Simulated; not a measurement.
# The substitutional impurity Cl_O in SnO2 (P4_2/mnm) at charge +1

Aim: the structure, spin and electronic states of Cl_O in SnO2 (P4_2/mnm) with charge +1. The model is a cell of 72 host atoms with 1 O taken out and 1 Cl put in.

Program: an electronic-structure code. Level of theory: plane-wave PAW DFT, r2SCAN; relaxation and single points of a defect supercell at fixed charge in a uniform background. Results are calculated unless marked as measured.

## Step 1: Starting point

The cell holds 72 atoms: 24 Sn, 47 O and 1 Cl. Cell: a = 9.516 Å, b = 9.516 Å, c = 9.602 Å, α = 90.0°, β = 90.0°, γ = 90.0°. It derives from SnO2 (space group P4_2/mnm). Nearest the centre at fractional (0.403, 0.597, 0.500): Cl28 at 0.00 Å, Sn25 at 2.06 Å, Sn62 at 2.07 Å, Sn68 at 2.07 Å, O45 at 2.61 Å, O65 at 2.92 Å, O71 at 2.92 Å, O30 at 2.92 Å. The cell carries charge +1.

As a file:

```xyz
72
Lattice="9.5155 0.0000 0.0000 0.0000 9.5155 0.0000 0.0000 0.0000 9.6020" Properties=species:S:1:pos:R:3 pbc="T T T"
Sn    2.3789    2.3789    1.6003
Sn    0.0000    0.0000    0.0000
O     0.9233    3.8345    1.6003
O     3.8345    0.9233    1.6003
O     1.4556    1.4556    0.0000
O     3.3022    3.3022    0.0000
Sn    2.3789    2.3789    4.8010
Sn    0.0000    0.0000    3.2007
O     0.9233    3.8345    4.8010
O     3.8345    0.9233    4.8010
O     1.4556    1.4556    3.2007
O     3.3022    3.3022    3.2007
Sn    2.3789    2.3789    8.0017
Sn    0.0000    0.0000    6.4014
O     0.9233    3.8345    8.0017
O     3.8345    0.9233    8.0017
O     1.4556    1.4556    6.4014
O     3.3022    3.3022    6.4014
Sn    2.3789    7.1366    1.6003
Sn    0.0000    4.7578    0.0000
O     0.9233    8.5922    1.6003
O     3.8345    5.6810    1.6003
O     1.4556    6.2134    0.0000
O     3.3022    8.0599    0.0000
Sn    2.3789    7.1366    4.8010
Sn    0.0000    4.7578    3.2007
O     0.9233    8.5922    4.8010
Cl    3.8345    5.6810    4.8010
O     1.4556    6.2134    3.2007
O     3.3022    8.0599    3.2007
Sn    2.3789    7.1366    8.0017
Sn    0.0000    4.7578    6.4014
O     0.9233    8.5922    8.0017
O     3.8345    5.6810    8.0017
O     1.4556    6.2134    6.4014
O     3.3022    8.0599    6.4014
Sn    7.1366    2.3789    1.6003
Sn    4.7578    0.0000    0.0000
O     5.6810    3.8345    1.6003
O     8.5922    0.9233    1.6003
O     6.2134    1.4556    0.0000
O     8.0599    3.3022    0.0000
Sn    7.1366    2.3789    4.8010
Sn    4.7578    0.0000    3.2007
O     5.6810    3.8345    4.8010
O     8.5922    0.9233    4.8010
O     6.2134    1.4556    3.2007
O     8.0599    3.3022    3.2007
Sn    7.1366    2.3789    8.0017
Sn    4.7578    0.0000    6.4014
O     5.6810    3.8345    8.0017
O     8.5922    0.9233    8.0017
O     6.2134    1.4556    6.4014
O     8.0599    3.3022    6.4014
Sn    7.1366    7.1366    1.6003
Sn    4.7578    4.7578    0.0000
O     5.6810    8.5922    1.6003
O     8.5922    5.6810    1.6003
O     6.2134    6.2134    0.0000
O     8.0599    8.0599    0.0000
Sn    7.1366    7.1366    4.8010
Sn    4.7578    4.7578    3.2007
O     5.6810    8.5922    4.8010
O     8.5922    5.6810    4.8010
O     6.2134    6.2134    3.2007
O     8.0599    8.0599    3.2007
Sn    7.1366    7.1366    8.0017
Sn    4.7578    4.7578    6.4014
O     5.6810    8.5922    8.0017
O     8.5922    5.6810    8.0017
O     6.2134    6.2134    6.4014
O     8.0599    8.0599    6.4014
```

The host's dielectric constants go in as inputs: (4.60, 4.60, 4.91) for the electrons alone, (13.48, 13.48, 10.42) with the ions, from a response run on this crystal (DFPT, PBEsol) at that run's own cell.

The cell's shortest repeat is 9.5 Å.

## Step 2: Geometry, r2SCAN

Each atom starts 0.05 Å or so off its site in a random direction: a symmetric start keeps its symmetry, and would miss off-centre moves and Jahn–Teller distortions. Forces are taken at one point at (¼, ¼, ¼). The cell holds 1 electron fewer than the neutral one, with a uniform background that keeps it neutral on the whole.

File qp1.relax/input.yaml:

```yaml
crystal:
  lattice:
    - [4.75775154, 0.0, 0.0]
    - [0.0, 4.75775154, 0.0]
    - [0.0, 0.0, 3.20068146]
  atoms:
    - { symbol: Sn, position: [0.5, 0.5, 0.5] }
    - { symbol: Sn, position: [0.0, 0.0, 0.0] }
    - { symbol: O, position: [0.19405723, 0.80594277, 0.5] }
    - { symbol: O, position: [0.80594277, 0.19405723, 0.5] }
    - { symbol: O, position: [0.30594277, 0.30594277, 0.0] }
    - { symbol: O, position: [0.69405723, 0.69405723, 0.0] }
  supercell: [2, 2, 3]
  defects: [{ substitution: { at: 27, symbol: Cl } }]
total_charge: 1
basis:
  ecutwfc: 500
  xc_grid: 2
hamiltonian:
  xc: r2scan
  pseudopotentials: { kind: paw, paw: { folder: soft_1 } }
kpoints:
  mp_grid: { grid: [1, 1, 1], shift: [0.25, 0.25, 0.25] }
scf:
  occupations: { method: fixed }
  max_iter: 100
output:
  forces: true
  charged_corrections: { epsilon: [4.6, 4.6, 4.91], static_epsilon: [13.48, 13.48, 10.42] }
relax:
  f_tol: 0.02
  max_steps: 80
  random_displacement: { amplitude: 0.05, seed: 1009 }
checkpoint:
  write: "../qp1.relax.run"
  compress: false
  write_wavefunctions: true
  write_every: 100000
```

Started as:

```console
$ dft run input.yaml --threads 4 --pin off --max-ram 15073MiB --backend cpu --events-out ev --progress --plain --runs-dir out
```

Numbers of over 12 decimals in the logs are rounded to 6 here.

The program printed:

```text
[... repeated set-up lines and file paths are left out, and long positions are rounded to six places ...]
Engine: dft, x86_64-unknown-linux-gnu
Pseudopotentials: kind: paw
Pseudopotential: Sn, paw, valence charge 14, recommended cutoff 500 eV (meta_gga), soft_1/Sn.paw
Pseudopotential: O, paw, valence charge 6, recommended cutoff 500 eV (meta_gga), soft_1/O.paw
Pseudopotential: Cl, paw, valence charge 7, recommended cutoff 500 eV (meta_gga), soft_1/Cl.paw
Functional definition: r2SCAN
  parameter k0 = 0.174
  parameter k1 = 0.065
  parameter a1 = 4.9479
  exchange = r2scan_x(k0 = k0, k1 = k1, a1 = a1)
  correlation = r2scan_c
Crystal: 72 atoms, lattice volume = 869.415 Å³
Basis set: ecut = 500 eV, 22119 PW (Γ), exchange–correlation on 144×144×144 points (8 copies of the dense FFT grid, shifted against one another)
Bands: 384, of which v1, the nominal top of the filled ones, is band 312 counted from 1 (311 counted from 0)
Symmetry: 1 space group operations
k-points: 1
Non-local potential: Sn, projectors of the file, l = 0: 2, l = 1: 2, l = 2: 2, l = 3: 1
Non-local potential: O, projectors of the file, l = 0: 2, l = 1: 2, l = 2: 1
Non-local potential: Cl, projectors of the file, l = 0: 2, l = 1: 2, l = 2: 1
PAW form: soft (Blöchl's): semilocal exchange-correlation on the pseudo side does not see the compensation charge
PAW frozen core: Sn, regenerated for the run's functional (the file was generated under x = pbe(κ = 0.804, μ = 0.219515), c = pbe(β = 0.066725))
PAW frozen core: O, regenerated for the run's functional (the file was generated under x = pbe(κ = 0.804, μ = 0.219515), c = pbe(β = 0.066725))
PAW frozen core: Cl, regenerated for the run's functional (the file was generated under x = pbe(κ = 0.804, μ = 0.219515), c = pbe(β = 0.066725))
PAW one-centre angular grid: Sn, 590 points (default); XC on 160 Gauss nodes
PAW one-centre angular grid: O, 302 points (default); XC on 160 Gauss nodes
PAW one-centre angular grid: Cl, 302 points (default); XC on 160 Gauss nodes
Initial density: superposition of atomic densities (chi_scale 0.1, normalization cell, long waves kept (reshape's long-wave potential 0.10 eV rms))
Initial wavefunctions: pseudopotential atomic-orbital guess
Functional: x = r2scan, c = r2scan; τ floored in thin density (d = 2e-4 eV/Å³)
SCF iter   1: F=—  HF=-172755.015988 eV  |F-HF|=—  |Δ(HF+E_count)|=         —  Δρ=8.64e-2  dr2=5.46e1  dr2_τ=6.30e0  ethr=3.10e-3  ⟨swp⟩=4.0  Hψ=1244  notcnv=0  defer=69
preconditioner: auto → Resta (q_TF=auto, 2.582 Å⁻¹)  ε∞=3.2  [insulator: Δε(μ)=3.134 eV  Ē_g=21.142 eV  n_scr=250 (ndim 8)  ℏωp=31.5 eV  f_vac=0.000  ε∞_Penn≈3.2]
SCF iter   2: F=—  HF=-172748.217281 eV  |F-HF|=—  |Δ(HF+E_count)|=    6.80e0  Δρ=4.17e-2  dr2=8.45e0  dr2_τ=8.75e-1  ethr=3.10e-3  ⟨swp⟩=4.0  Hψ=614  notcnv=0  defer=69
SCF iter   3: F=—  HF=-172749.517134 eV  |F-HF|=—  |Δ(HF+E_count)|=    1.30e0  Δρ=1.41e-2  dr2=1.37e0  dr2_τ=1.01e-1  ethr=1.35e-3  ⟨swp⟩=5.0  Hψ=730  notcnv=0  defer=68
SCF iter   4: F=—  HF=-172749.608105 eV  |F-HF|=—  |Δ(HF+E_count)|=   9.10e-2  Δρ=2.90e-3  dr2=4.04e-2  dr2_τ=6.29e-3  ethr=2.20e-4  ⟨swp⟩=4.0  Hψ=506  notcnv=0  defer=70
SCF iter   5: F=—  HF=-172749.624865 eV  |F-HF|=—  |Δ(HF+E_count)|=   1.68e-2  Δρ=8.98e-4  dr2=4.50e-3  dr2_τ=5.83e-4  ethr=6.47e-6  ⟨swp⟩=3.0  Hψ=731  notcnv=0  defer=70
SCF iter   6: F=—  HF=-172749.627041 eV  |F-HF|=—  |Δ(HF+E_count)|=   2.18e-3  Δρ=4.76e-4  dr2=1.43e-3  dr2_τ=1.79e-4  ethr=7.21e-7  ⟨swp⟩=2.0  Hψ=629  notcnv=0  defer=70
SCF iter   7: F=—  HF=-172749.626960 eV  |F-HF|=—  |Δ(HF+E_count)|=   8.09e-5  Δρ=6.27e-5  dr2=2.70e-5  dr2_τ=2.46e-6  ethr=2.29e-7  ⟨swp⟩=2.0  Hψ=507  notcnv=0  defer=70
SCF iter   8: F=-172749.626964 eV  HF=-172749.626968 eV  |F-HF|=4.39e-6  |Δ(HF+E_count)|=   8.20e-6  Δρ=3.19e-5  dr2=6.85e-6  dr2_τ=7.97e-7  ethr=1.60e-9  ⟨swp⟩=5.0  Hψ=1255  notcnv=0
SCF 1 converged in 8 iterations: F = -172749.626964 eV  dr2 = 6.85e-6
  greatest PAW one-centre occupation: 0.995 electrons in one spin orbital (limit 2), on the Sn atom at site 43 (counted from 0), in its partial waves of l = 2
relax step   1: F+E_penalty+E_count = -172749.62696396 eV  Δ(F+E_penalty+E_count) = +0.000e0 eV  max|allowed force component| = 1.070e1 eV/Å  Δτ_max = 0.0000 Å  (8 SCF iters, dr2 threshold 1.00e-5 eV, accepted)
[... the SCF cycles and remarks between the steps are left out from here to the last step ...]
relax step   2: F+E_penalty+E_count = -172754.15663044 eV  Δ(F+E_penalty+E_count) = -4.530e0 eV  max|allowed force component| = 2.194e0 eV/Å  Δτ_max = 0.1948 Å  (6 SCF iters, dr2 threshold 1.00e-4 eV, accepted)
relax step   3: F+E_penalty+E_count = -172755.69663735 eV  Δ(F+E_penalty+E_count) = -1.540e0 eV  max|allowed force component| = 6.203e-1 eV/Å  Δτ_max = 0.1773 Å  (7 SCF iters, dr2 threshold 1.00e-4 eV, accepted)
relax step   4: F+E_penalty+E_count = -172755.73912254 eV  Δ(F+E_penalty+E_count) = -4.249e-2 eV  max|allowed force component| = 1.304e-1 eV/Å  Δτ_max = 0.0520 Å  (5 SCF iters, dr2 threshold 2.41e-5 eV, accepted)
relax step   5: F+E_penalty+E_count = -172755.74393925 eV  Δ(F+E_penalty+E_count) = -4.817e-3 eV  max|allowed force component| = 1.784e-2 eV/Å  Δτ_max = 0.0111 Å  (6 SCF iters, dr2 threshold 1.06e-6 eV, accepted)
iter 1 solved again at ethr=2.28e-11 eV; its pass at ethr=3.10e-3 eV (dr2=1.42e-7 eV) is discarded
SCF iter   1: F=—  HF=-172755.743939 eV  |F-HF|=—  |Δ(HF+E_count)|=         —  Δρ=4.70e-6  dr2=1.45e-7  dr2_τ=1.75e-8  ethr=2.28e-11  ⟨swp⟩=1.0  Hψ=959  notcnv=0  defer=68
SCF iter   2: F=-172755.743939 eV  HF=-172755.743939 eV  |F-HF|=1.70e-8  |Δ(HF+E_count)|=   1.74e-8  Δρ=2.06e-6  dr2=3.19e-8  dr2_τ=3.31e-9  ethr=1.60e-11  ⟨swp⟩=3.0  Hψ=1189  notcnv=0
SCF 6 converged in 2 iterations: F = -172755.743939 eV  dr2 = 3.19e-8
relax step   6: F+E_penalty+E_count = -172755.74393930 eV  Δ(F+E_penalty+E_count) = -4.811e-8 eV  max|allowed force component| = 1.783e-2 eV/Å  Δτ_max = 0.0000 Å  (2 SCF iters, accepted)
NSCF: frozen V_eff on 1 k-points
the band table was solved once a step of the walk had ended and its energy, with any forces and stress, was formed, with the checks that follow a solve (1669 applications of the Hamiltonian). They found nothing against the state; [...]
iter 1 solved again at ethr=5.12e-12 eV; its pass at ethr=3.10e-3 eV (dr2=3.20e-8 eV) is discarded
SCF iter   1: F=—  HF=-172755.743939 eV  |F-HF|=—  |Δ(HF+E_count)|=         —  Δρ=2.06e-6  dr2=3.19e-8  dr2_τ=3.32e-9  ethr=5.12e-12  ⟨swp⟩=1.0  Hψ=1067  notcnv=0
SCF iter   2: F=-172755.743939 eV  HF=-172755.743939 eV  |F-HF|=6.87e-9  |Δ(HF+E_count)|=   1.31e-8  Δρ=1.29e-6  dr2=1.36e-8  dr2_τ=6.49e-10  ethr=5.11e-12  ⟨swp⟩=3.0  Hψ=767  notcnv=0
SCF 7 converged in 2 iterations: F = -172755.743939 eV  dr2 = 1.36e-8
NSCF: frozen V_eff on 1 k-points
the band table was solved once a step of the walk had ended and its energy, with any forces and stress, was formed, with the checks that follow a solve (1208 applications of the Hamiltonian). They found nothing against the state; [...]
SCF converged after 2 iterations
Free energy (F): -172755.743939 eV
Harris-Foulkes:  -172755.743939 eV  (|F-HF|=6.87e-9)
Internal energy: -172755.743939 eV  (E = F + TS)
E sigma→0 (E₀):  -172755.743939 eV
Fermi energy:    8.923062 eV
--- Per-component energies (eV) ---
  E_band       = -1848.396268
  E_kinetic    = 12240.355056
  E_local      = -38104.086092  (includes V_loc(G=0)·N_el)
  E_nonlocal   = 5954.249508
  E_hartree    = 17432.807221
  E_xc         = -6182.506893
  E_vxc        = -6928.087408  (∫ρ·V_xc dr)
  E_paw        = -114025.778150  (= ΣΔE_a)
  E_vpaw       = -10308.500428  (= ΣTr[D̂ρ^β])
  E_aug_tail   = 0.014833  (compensation charges beyond the density's cutoff)
  E_vtau       = 432.044104  (kinetic-family band-sum trace: ∫τ·v_τ [+ j·A + Jᵃ·Aᵃ] dr)
  E_ewald      = -50086.809492
  E_core_change = 16.010069  (= ΣΔE_core)
  E_smearing   = -0.000000  (= −TS)
  E_closure    = -0.000000  (closes the sum)
  E_deformation_potential = 17.797535  (in the stress; not in F)
  Σ components = -172755.743939   (vs F -172755.743939, Δ=0.00e0)
--- Forces (eV/Å), atoms counted from 1 ---
  atom   1  Sn    -0.00476594     0.00461942     0.00632043
  atom   2  Sn    -0.00267721     0.00027641     0.00116995
  [... 22 atoms left out ...]
  atom  25  Sn    -0.00738602     0.00495630     0.00002223
  [... 2 atoms left out ...]
  atom  28  Cl    -0.00487395     0.00852982     0.00015816
  atom  29  O      0.00835698     0.00191133     0.00504598
  [... 5 atoms left out ...]
  atom  35  O      0.00768744     0.00107233    -0.00644178
  atom  36  O     -0.00081698    -0.01253638    -0.00482068
  [... 8 atoms left out ...]
  atom  45  O      0.01443375    -0.01432939    -0.00048242
  [... 16 atoms left out ...]
  atom  62  Sn     0.00128404    -0.00649615     0.01333290
  [... 2 atoms left out ...]
  atom  65  O      0.00110475     0.00402154    -0.00800811
  [... 2 atoms left out ...]
  atom  68  Sn    -0.00042353    -0.00322392    -0.01517035
  [... 2 atoms left out ...]
  atom  71  O      0.00154572     0.00419958     0.01030490
  [... 1 atom left out ...]
  max |Σ_I F_I| component: 1.43e-3 eV/Å
--- Charged-cell corrections in eV (Makov–Payne, q = +1.000 e, ε = [13.480, 13.480, 10.420]) ---
  F (periodic)     = -172755.743939  (uncorrected; the corrections below are reported, never added to it)
  E_corr1          = +0.171879  (monopole, q²α_M/2ε̄L, of the cell on which ε is isotropic)
  F Makov-Payne    = -172755.572060  (F + E_corr1; no measured alignment; for a localised charge, not one spread in a band: unchecked)
  no potential alignment in this run, which stands beside a crystal: run the host's input off dft write-host-input, and read the two finished runs by dft place-levels (neither reads a slab, a wire or a sheet, whose cell leaves a vacuum)
--- Band table (eV) ---
  k-point 0: bands = ["-12.9702", "-12.8076", "-12.7082", "-12.6479", [... 376 left out ...] "20.8863", "20.9801", "20.9986", "21.0085"]
--- Relaxed structure (6 steps of the walk, 6 accepted, 0 SCFs on fresh bases) ---
  F+E_penalty+E_count = -172755.74393930 eV   max|allowed force component| = 1.783e-2 eV/Å
  atoms:
    - { symbol: Sn, position: [0.250554, 0.249332, 0.165244] }
    - { symbol: Sn, position: [0.004817, -0.004702, -0.000877] }
    [... 22 atoms left out ...]
    - { symbol: Sn, position: [0.221518, 0.775072, 0.499125] }
    [... 2 atoms left out ...]
    - { symbol: Cl, position: [0.409216, 0.614878, 0.499153] }
    - { symbol: O, position: [0.147870, 0.658585, 0.334345] }
    [... 5 atoms left out ...]
    - { symbol: O, position: [0.147792, 0.658653, 0.663929] }
    - { symbol: O, position: [0.337378, 0.855373, 0.663908] }
    [... 8 atoms left out ...]
    - { symbol: O, position: [0.598723, 0.399157, 0.499128] }
    [... 16 atoms left out ...]
    - { symbol: Sn, position: [0.518951, 0.480524, 0.318074] }
    [... 2 atoms left out ...]
    - { symbol: O, position: [0.659520, 0.644384, 0.330714] }
    [... 2 atoms left out ...]
    - { symbol: Sn, position: [0.518992, 0.480494, 0.680197] }
    [... 2 atoms left out ...]
    - { symbol: O, position: [0.659454, 0.644431, 0.667550] }
    [... 1 atom left out ...]
```

Elapsed: 3.4 min, on 4 threads of Intel Xeon Platinum 8259CL at 2.50GHz (Skylake/Cascade Lake), shared host; peak memory 2.8 GiB; 13 min of CPU time.

Relaxation path:

```tsv
step	energy less that of the first step (eV)	largest force component (eV/Å)
1	0.0000	10.7035
2	-4.5297	2.1940
3	-6.0697	0.6203
4	-6.1122	0.1304
5	-6.1170	0.0178
6	-6.1170	0.0178
```

The atoms that moved most (Å, from the sites as typed, ahead of the random displacement, the mean shift of all atoms taken out):

```tsv
atom	dx	dy	dz	length
Sn25	-0.274	0.238	0.000	0.363
Sn68	0.178	-0.186	0.138	0.292
Sn62	0.178	-0.186	-0.138	0.292
O27	-0.162	0.141	0.000	0.215
Cl28	0.057	0.169	0.000	0.179
O51	0.048	-0.065	0.139	0.161
O39	0.048	-0.065	-0.139	0.161
O30	-0.095	0.079	0.018	0.125
```

The largest force component ends at 0.0178 eV/Å, within the tolerance of 0.02 eV/Å. The energy fell by 6.12 eV, counted from the randomly displaced start.

Neighbours of Cl28 at the end:

```tsv
atom	distance (Å)
Sn25	2.348
Sn62	2.397
Sn68	2.398
O45	2.732
O36	2.865
O30	2.866
O71	2.892
O65	2.893
```

(Part 1 of 2 ends here.)

[Logs are printed without paths, hosts, clocks, repeated set-up lines and the standing remarks that a program may print on its own settings, such as how far it seeks lower states.]

[Hosts, paths, dates, database ids (printed as entryN), source tags and the programs' standing remarks are cut or masked in the printed files.]

[A defect's name tells the site on which it was built; relaxed atoms can leave that site.]

[For some hosts the program warned that the k-mesh of the response run may be too coarse for force constants and the static dielectric constant; such warnings are not shown here.]
